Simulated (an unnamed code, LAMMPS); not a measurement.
# Liquid 62P2O5-12Al2O3-27MgO (mol %) at 3300 K (141 atoms): cost and accuracy of settings

One fixed geometry of liquid 62P2O5-12Al2O3-27MgO (mol %) at 3300 K (141 atoms) is solved on a ladder of settings. A setting counts as converged where the r.m.s. difference of forces stays under 1 % of the r.m.s. force.

Program: the unnamed code. Level of theory: Kohn-Sham DFT, PBE, PAW (set soft_2), plane waves. Results are calculated unless marked as measured.

This is a report of a sequence of runs, with most program output left out.

## 1. The starting structure

The cell holds 141 atoms: 32 P, 6 Al, 7 Mg and 96 O. Cell: a = 12.417 Å, b = 12.417 Å, c = 12.417 Å, α = 90.0°, β = 90.0°, γ = 90.0°. 141 atoms (32 P, 6 Al, 7 Mg, 96 O) placed at random at 2.48 g/cm³, melted at 4000 K for 10 ps at fixed volume with the Morse and Coulomb pair potential with partial charges (Pedone, Malavasi, Menziani, Cormack and Segre, J. Phys. Chem. B 110, 11780 (2006)). Snapshot at the end of a hold of 10 ps at 3300 K and fixed volume.

Limits known from the start: The network of bonds at the start is that of the classical potential that made the cell, and needn't be the one that DFT or experiment would give. Only the Γ point is sampled in the main run, in a cell whose shortest periodic width is 12 Å.

## 2. The classical run that made the cell

A classical potential makes the cell.

This step: classical MD, Morse and Coulomb pair potential with partial charges (Pedone, Malavasi, Menziani, Cormack and Segre, J. Phys. Chem. B 110, 11780 (2006)) (LAMMPS 22 Jul 2025 - Update 4).

Contents of in.lmp:

```
# melt-quench of P32Al6Mg7O96
units metal
atom_style charge
boundary p p p
region box block 0 12.4168 0 12.4168 0 12.4168
create_box 4 box
mass 1 30.9738   # P
mass 2 26.9815   # Al
mass 3 24.3050   # Mg
mass 4 15.9990   # O
create_atoms 1 random 32 436709 NULL overlap 1.5 maxtry 2000
create_atoms 2 random 6 436716 NULL overlap 1.5 maxtry 2000
create_atoms 3 random 7 436723 NULL overlap 1.5 maxtry 2000
create_atoms 4 random 96 436730 NULL overlap 1.5 maxtry 2000
pair_style hybrid/overlay pedone 5.5 coul/long 8.0
pair_coeff * * coul/long
pair_coeff 1 4 pedone 0.831326 2.585833 1.800790 1   # P-O
pair_coeff 2 4 pedone 0.361581 1.900442 2.164818 0.9   # Al-O
pair_coeff 3 4 pedone 0.038908 2.281000 2.586153 5   # Mg-O
pair_coeff 4 4 pedone 0.042395 1.379316 3.618701 22   # O-O
set type 1 charge 3
set type 2 charge 1.8
set type 3 charge 1.2
set type 4 charge -1.2
kspace_style pppm 1.0e-4
neigh_modify delay 0 every 1 check yes
thermo_style custom step time temp pe press density
thermo_modify norm yes
timestep 0.002
thermo 100
min_style cg
minimize 1e-4 1e-4 200 2000
reset_timestep 0
velocity all create 4000 436710 mom yes dist gaussian
# [... 14 lines left out ...]
compute msd all msd com yes
thermo 1250
fix md all nvt temp 3300 3300 0.2
run 5000 post no
print "== T3300: mean square displacement over the hold $(c_msd[4]:%.2f) A^2"
unfix md
uncompute msd
write_dump all custom T3300.dump id type xs ys zs modify sort id
```

Command:

```bash
> lmp -in in.lmp -log none -nocite
```

## 3. Plane-wave single point

The first run fixes the reference, at a cutoff of 420 eV.

Contents of input.yaml:

```yaml
crystal:
  lattice:
    - [12.4168, 0.0, 0.0]
    - [0.0, 12.4168, 0.0]
    - [0.0, 0.0, 12.4168]
  atoms:
    - { symbol: P, position: [0.4289, 0.8002, 0.86476] }
    - { symbol: P, position: [0.78538, 0.35096, 0.47865] }
    - { symbol: P, position: [0.15383, 0.59988, 0.88945] }
    - { symbol: P, position: [0.09778, 0.89473, 0.35765] }
    - { symbol: P, position: [0.25994, 0.17481, 0.80548] }
    - { symbol: P, position: [0.68142, 0.96295, 0.23244] }
    - { symbol: P, position: [0.20556, 0.2829, 0.40701] }
    - { symbol: P, position: [0.91671, 0.03004, 0.92752] }
    - { symbol: P, position: [0.4598, 0.07144, 0.18485] }
    - { symbol: P, position: [0.04291, 0.89505, 0.11846] }
    - { symbol: P, position: [0.65098, 0.90235, 0.47806] }
    - { symbol: P, position: [0.66951, 0.38555, 0.24912] }
    - { symbol: P, position: [0.00856, 0.52104, 0.30143] }
    - { symbol: P, position: [0.07077, 0.01665, 0.72232] }
    - { symbol: P, position: [0.36882, 0.66149, 0.34377] }
    - { symbol: P, position: [0.66145, 0.42022, 0.87329] }
    - { symbol: P, position: [0.92724, 0.35294, 0.1024] }
    - { symbol: P, position: [0.99162, 0.27231, 0.71183] }
    - { symbol: P, position: [0.07077, 0.19842, 0.24036] }
    - { symbol: P, position: [0.17266, 0.41208, 0.59859] }
    - { symbol: P, position: [0.32156, 0.37208, 0.09454] }
    - { symbol: P, position: [0.33993, 0.93, 0.33127] }
    - { symbol: P, position: [0.95316, 0.15093, 0.45156] }
    - { symbol: P, position: [0.86008, 0.66855, 0.67422] }
    - { symbol: P, position: [0.41023, 0.45292, 0.64965] }
    - { symbol: P, position: [0.45526, 0.71473, 0.09379] }
    - { symbol: P, position: [0.66693, 0.16975, 0.8648] }
    - { symbol: P, position: [0.2033, 0.78294, 0.76597] }
    - { symbol: P, position: [0.55673, 0.26838, 0.55084] }
    - { symbol: P, position: [0.79114, 0.82606, 0.85556] }
    - { symbol: P, position: [0.67431, 0.62507, 0.19791] }
    - { symbol: P, position: [0.87871, 0.69677, 0.06186] }
    [... 103 atom lines left out ...]
    - { symbol: O, position: [0.9387, 0.71521, 0.59054] }
    - { symbol: O, position: [0.83376, 0.75345, 0.95559] }
    - { symbol: O, position: [0.46645, 0.54252, 0.60518] }
    - { symbol: O, position: [0.86638, 0.25977, 0.44451] }
    - { symbol: O, position: [0.93779, 0.60052, 0.02272] }
    - { symbol: O, position: [0.31784, 0.80096, 0.81056] }
kpoints:
  mp_grid: { grid: [1, 1, 1] }
hamiltonian:
  xc: pbe
scf:
  occupations: { method: fixed }
output:
  forces: true
  stress: true
  populations: true
  dos:
    method: { smearing: { sigma: 0.15 } }
    de: 0.1
    projected: { site_lists: { Al: [Al], Mg: [Mg], O: [O], P: [P] } }
  eigenvalues: true
  write_density: true
  write_potential: true
  volumetric_format: npy
  elf: true
```

Command:

```bash
> dft run input.yaml --threads 4 --pin off --max-ram 8192MiB --backend cpu --events-out ev --progress --plain --runs-dir out
```

Wall time 6.1 min (4 threads of Arm Neoverse N1, shared host); peak memory 3 GiB; 8.7 min of CPU time.

Read from the output:

* free energy: -95357.8302 eV
* free energy per atom: -676.2967 eV/atom
* SCF cycles: 17
* pressure: 4.183 GPa
* r.m.s. force component: 2.997 eV/Å
* longest force: 16.27 eV/Å
* Fermi energy: 5.039 eV
* gap (highest filled to lowest empty level): 0.0845 eV
* spilling of the projection: 0.0162

The r.m.s. force component of 3.0 eV/Å and the pressure of 4.2 GPa set the scale for the differences below.

## 4. Cutoff 600 eV

A higher cutoff tests whether the basis of the reference is converged. It goes from 420 to 600 eV.

input.yaml, the sections that differ from step 3:

```yaml
output:
  forces: true
  stress: true
  populations: true
  dos:
    method: { smearing: { sigma: 0.08 } }
    de: 0.1
    projected: { site_lists: { Al: [Al], Mg: [Mg], O: [O], P: [P] } }
  eigenvalues: true
basis:
  ecutwfc: "600 eV"
# crystal, kpoints, hamiltonian, scf: as in step 3
```

Wall time 9.1 min (4 threads); peak memory 4.5 GiB.

Forces differ from the reference by 0.86 meV/Å r.m.s., 0.029 % of their size, well within a tolerance of 1 %; the energy by -4.0 meV/atom. It took 9.1 min and 17 cycles; the reference's time can't be set against it, since the two runs asked for unlike analyses.

## 5. Functional r2SCAN (500 eV)

The meta-GGA r2SCAN uses the kinetic energy density as well as the density and its gradient. Besides, the cutoff goes from 420 to 500 eV.

This step: Kohn-Sham DFT, r2SCAN, PAW (set soft_2), plane waves (unnamed code).

input.yaml, the sections that differ from step 4:

```yaml
hamiltonian:
  xc: r2scan
output:
  forces: true
  stress: true
  populations: true
  dos:
    method: { smearing: { sigma: 0.1 } }
    de: 0.1
    projected: { site_lists: { Al: [Al], Mg: [Mg], O: [O], P: [P] } }
  eigenvalues: true
# crystal, kpoints, scf: as in step 4
# basis: removed
```

It took 8.3 min on 4 threads; peak memory 5.8 GiB.

Forces differ from the reference by 276 meV/Å r.m.s., 9.2 % of their size; the pressure by -5.3 GPa and the gap by +0.22 eV.

## 6. Charge +1 (smearing 0.025 eV, spin polarised)

One electron is taken out with the atoms held, which probes the frontier levels; spin is allowed. Besides, the occupations change to fermi-dirac smearing of 0.025 eV.

This step: Kohn-Sham DFT, PBE, PAW (set soft_2), plane waves (unnamed code).

input.yaml, the sections that differ from step 5:

```yaml
total_charge: 1
hamiltonian:
  xc: pbe
scf:
  occupations: { method: fermi_dirac, width: 0.025 }
output:
  forces: true
  stress: true
  populations: true
  dos:
    method: { smearing: { sigma: 0.08 } }
    de: 0.1
    projected: { site_lists: { Al: [Al], Mg: [Mg], O: [O], P: [P] } }
  eigenvalues: true
  write_density: true
  write_potential: true
  volumetric_format: npy
magnetization:
  spin_polarized: true
# crystal, kpoints: as in step 5
```

Wall time 8.2 min (4 threads); peak memory 5.1 GiB; 26 min of CPU time.

The program notes that spin was on with no starting moments and the stability of the SCF solution was not settled.

Keys that differ from the reference: magnetization.spin_polarized = true, scf.occupations.method = "fermi_dirac", scf.occupations.width = 0.025 and total_charge = 1.

Forces differ from the reference by 187 meV/Å r.m.s., 6.2 % of their size. The charged cell sits on a uniform background, and 3 levels, counted over both spins, are partly filled, with a moment of 0.98 μB; smearing, self-interaction or a start without moments can each leave the charge so.

Read from the output:

```
free energy                             : -95362.3867 eV
free energy per atom                    : -676.3290 eV/atom
SCF cycles                              : 39
pressure                                : 4.193 GPa
r.m.s. force component                  : 2.98 eV/Å
longest force                           : 15.32 eV/Å
Fermi energy                            : 4.155 eV
levels partly filled by over 2 per cent : 3
total moment                            : 0.9782 μB
absolute moment                         : 1.098 μB
spilling of the projection              : 0.01613
```

Length of the force by element and coordination:

| element | coordination | atoms | mean length of the force (eV/Å) | spread | least | most |
| --- | --- | --- | --- | --- | --- | --- |
| Al | all | 6 | 7.39 | 3.68 | 3.10 | 13.8 |
| Al | 3 | 4 | 6.86 | 2.24 | 3.51 | 9.24 |
| Al | 4 | 2 | 8.47 | 5.37 | 3.10 | 13.8 |
| Mg | all | 7 | 1.81 | 0.766 | 0.881 | 3.14 |
| Mg | 2 | 2 | 2.66 | 0.476 | 2.19 | 3.14 |
| Mg | 3 | 2 | 1.80 | 0.717 | 1.09 | 2.52 |
| Mg | 4 | 3 | 1.24 | 0.253 | 0.881 | 1.42 |
| O | all | 96 | 3.75 | 2.30 | 0.566 | 14.0 |
| O | 1 | 22 | 3.22 | 1.60 | 1.14 | 6.72 |
| O | 2 | 72 | 3.91 | 2.47 | 0.566 | 14.0 |
| O | 3 | 2 | 3.55 | 1.04 | 2.51 | 4.60 |
| P | all | 32 | 5.78 | 3.52 | 1.08 | 15.3 |
| P | 4 | 30 | 5.90 | 3.57 | 1.08 | 15.3 |
| P | 5 | 2 | 4.03 | 2.10 | 1.92 | 6.13 |

Löwdin charges by element and coordination (they lack the spilled electrons, 0.094 e an atom on average):

| element | coordination | atoms | mean charge (e) | spread | least | most |
| --- | --- | --- | --- | --- | --- | --- |
| Al | all | 6 | 1.41 | 0.0301 | 1.37 | 1.45 |
| Al | 3 | 4 | 1.41 | 0.025 | 1.37 | 1.44 |
| Al | 4 | 2 | 1.41 | 0.0384 | 1.37 | 1.45 |
| Mg | all | 7 | 1.66 | 0.0097 | 1.64 | 1.67 |
| Mg | 2 | 2 | 1.67 | 0.0047 | 1.66 | 1.67 |
| Mg | 3 | 2 | 1.66 | 0.0076 | 1.65 | 1.66 |
| Mg | 4 | 3 | 1.65 | 0.007 | 1.64 | 1.66 |
| O | all | 96 | -0.789 | 0.0848 | -1.00 | -0.669 |
| O | 1 | 22 | -0.806 | 0.0509 | -0.896 | -0.697 |
| O | 2 | 72 | -0.781 | 0.0909 | -1.00 | -0.669 |
| O | 3 | 2 | -0.892 | 0.0551 | -0.948 | -0.837 |
| P | all | 32 | 2.19 | 0.09 | 1.97 | 2.32 |
| P | 4 | 30 | 2.20 | 0.0818 | 1.97 | 2.32 |
| P | 5 | 2 | 2.02 | 0.0328 | 1.99 | 2.06 |

Magnetic moments by element and coordination:

| element | coordination | atoms | mean moment (μB) | spread | least | most |
| --- | --- | --- | --- | --- | --- | --- |
| Al | all | 6 | -1.0e-4 | 1.0e-4 | -3.0e-4 | 0 |
| Al | 3 | 4 | -1.0e-4 | 1.0e-4 | -3.0e-4 | 0 |
| Al | 4 | 2 | -1.0e-4 | 1.0e-4 | -1.0e-4 | 0 |
| Mg | all | 7 | 0 | 1.0e-4 | 0 | 2.0e-4 |
| Mg | 2 | 2 | 0 | 0 | 0 | 0 |
| Mg | 3 | 2 | 0 | 0 | 0 | 0 |
| Mg | 4 | 3 | 0 | 1.0e-4 | 0 | 2.0e-4 |
| O | all | 96 | 0.0077 | 0.0293 | -2.0e-4 | 0.168 |
| O | 1 | 22 | 0.0185 | 0.0401 | -2.0e-4 | 0.138 |
| O | 2 | 72 | 0.0046 | 0.0246 | -2.0e-4 | 0.168 |
| O | 3 | 2 | 1.0e-4 | 0 | 1.0e-4 | 1.0e-4 |
| P | all | 32 | -2.0e-4 | 7.0e-4 | -0.004 | 1.0e-4 |
| P | 4 | 30 | -2.0e-4 | 7.0e-4 | -0.004 | 1.0e-4 |
| P | 5 | 2 | -8.0e-4 | 7.0e-4 | -0.0014 | -1.0e-4 |

Density of states as counts of states in windows of 1 eV (from the Fermi level), total and the larger projections:

| from (eV) | to (eV) | total up | total down | O p | P p | O s |
| --- | --- | --- | --- | --- | --- | --- |
| -10 | -9 | 8.9 | 8.9 | 12.2 | 3.1 | 1.0 |
| -9 | -8 | 15.1 | 15.1 | 21.4 | 3.7 | 2.6 |
| -8 | -7 | 20.3 | 20.3 | 30.3 | 4.1 | 3.6 |
| -7 | -6 | 28.6 | 28.5 | 46.7 | 4.4 | 3.2 |
| -6 | -5 | 35.7 | 35.4 | 60.1 | 4.2 | 3.7 |
| -5 | -4 | 38.7 | 38.8 | 68.2 | 3.4 | 2.7 |
| -4 | -3 | 36.7 | 36.5 | 67.1 | 2.1 | 1.5 |
| -3 | -2 | 33.6 | 33.7 | 62.7 | 1.6 | 1.0 |
| -2 | -1 | 25.4 | 25.3 | 47.6 | 1.3 | 0.4 |
| -1 | 0 | 13.8 | 13.5 | 26.1 | 0.3 | 0.2 |
| 0 | 1 | 0.9 | 1.7 | 1.2 | 0.3 | 0.3 |
| 1 | 2 | 2.8 | 2.8 | 1.5 | 0.7 | 0.8 |
| 2 | 3 | 6.2 | 6.2 | 2.5 | 2.2 | 1.5 |
| 3 | 4 | 10.5 | 10.4 | 3.9 | 4.4 | 2.4 |
| 4 | 5 | 13.7 | 13.7 | 4.8 | 7.9 | 2.5 |

The curve was stored every 0.100 eV, coarse against its broadening of 0.08 eV, so these counts are rough.

Between -26 and -10 eV lie 254 more states.

The stored curve holds about 767 of the 823 electrons; the rest, give or take the few that broadening carries across the Fermi level, lie in deeper levels below its range.

The levels nearest the highest filled one (over half full), pooled over k-points and spins:

| level less the highest filled one (eV) | occupation |
| --- | --- |
| -0.133 | 0.998 |
| -0.121 | 0.998 |
| -0.0878 | 0.991 |
| -0.0723 | 0.983 |
| -0.0307 | 0.916 |
| 0 | 0.761 |
| 0.0439 | 0.354 |
| 0.960 | 0 |
| 0.960 | 0 |
| 1.61 | 0 |
| 1.61 | 0 |
| 1.87 | 0 |

Spin density in the bc plane at fractional x = 0.424, with atoms of P and Al and Mg and O within 0.2 Å of it.

Ten even steps from '0' (0.00 e/Å³) to '9' (0.15 e/Å³), each cell a mean:
```
00000000000000000000000000000000000
00000000000000000000000000000000000
00000000000000000000000000000000000
00000000000000000000000000000000000
00000000000000000000000000000000000
00000000000000000000000000000000000
00000000000000000000000000000000000
00000000000000000000000000000000000
00000000000000000000000000000000000
00000000000000000000000000000000000
00000000000000000000000000000000000
00000000000000000000000000000000000
00000000000000000000000000000000000
00000000000000000000000000000000000
00000000000000000000000000000000000
00000000000000000000000000000000000
00000000000000000000000000000000000
00000000000000000000000000000000000
00000000000100000000000000000000000
00000000004950000000000000000000000
00000000001320000000000000000000000
00000000000000000000000000000000000
00000000012100000000000000000000000
00000000014300000000000000000000000
```
Columns run along b (12.4 Å), rows up along c (12.4 Å). Atoms in or near the plane, at fractional coordinates: P at (0.80, 0.86), P at (0.45, 0.65), Al at (0.45, 0.90), Al at (0.06, 0.91), Mg at (0.05, 0.55), O at (0.73, 0.97), O at (0.09, 0.07).

Electrostatic potential energy in the bc plane at fractional x = 0.424, with atoms of P and Al and Mg and O within 0.2 Å of it. With pseudopotentials it is smooth inside the atoms' cores, unlike the true potential.

Ten even steps from '0' (-44 eV) to '9' (10 eV), each cell a mean:
```
76567899999998767789999820058999998
56765899999987566578999962244664477
56666899999986577568999987200033477
76668999999987655678999997200057898
88889999999999754789999998643578999
99999999999999510489999999988899999
99999999999998622589999999999999999
88999999999987300268999999999999999
77788999999875100045899999999999988
42257899999644533444799999999999987
10027899999878888888999999999999987
52257999999999999999999999999999998
88889999999999999999999999999999977
99999999999999999999988889999999977
99999998877889999999975568999999888
99999987565578999999874247887788778
88998545576578999999876568887888778
67775114666689999999998889999999886
43125557887669999999985469999999985
61003799997458999999984247899999998
75336899999889999999997532575589998
97202899999999999999997300167799999
97202799999999999999998521479999999
98767999997899998899998853479999999
```
Columns run along b (12.4 Å; values clipped at the 3rd and 97th percentile), rows up along c (12.4 Å). Atoms in or near the plane, at fractional coordinates: P at (0.80, 0.86), P at (0.45, 0.65), Al at (0.45, 0.90), Al at (0.06, 0.91), Mg at (0.05, 0.55), O at (0.73, 0.97), O at (0.09, 0.07).

## 7. Accuracy high

The program's preset is set to high. The cutoff stays at 420 eV, so this doesn't test the plane-wave basis.

input.yaml, the sections that differ from step 6:

```yaml
scf:
  occupations: { method: fixed }
output:
  forces: true
  stress: true
  populations: intrinsic
  dos:
    method: { smearing: { sigma: 0.15 } }
    de: 0.1
    projected: { site_lists: { Al: [Al], Mg: [Mg], O: [O], P: [P] } }
  eigenvalues: true
accuracy: high
# crystal, kpoints, hamiltonian: as in step 6
# total_charge: removed
# magnetization: removed
```

Run time: 2.4 min. Hardware: 4 threads; peak memory 3 GiB.

Forces differ from the reference by 0.013 meV/Å r.m.s., 4.0e-4 % of their size, well within a tolerance of 1 %.

(Continued in part 2 of 3.)

[Logs are printed without paths, hosts, clocks, repeated set-up lines and the standing remarks that a program may print on its own settings, such as how far it seeks lower states.]

[Hosts, paths, dates, database ids (printed as entryN), source tags and the programs' standing remarks are cut or masked in the printed files.]
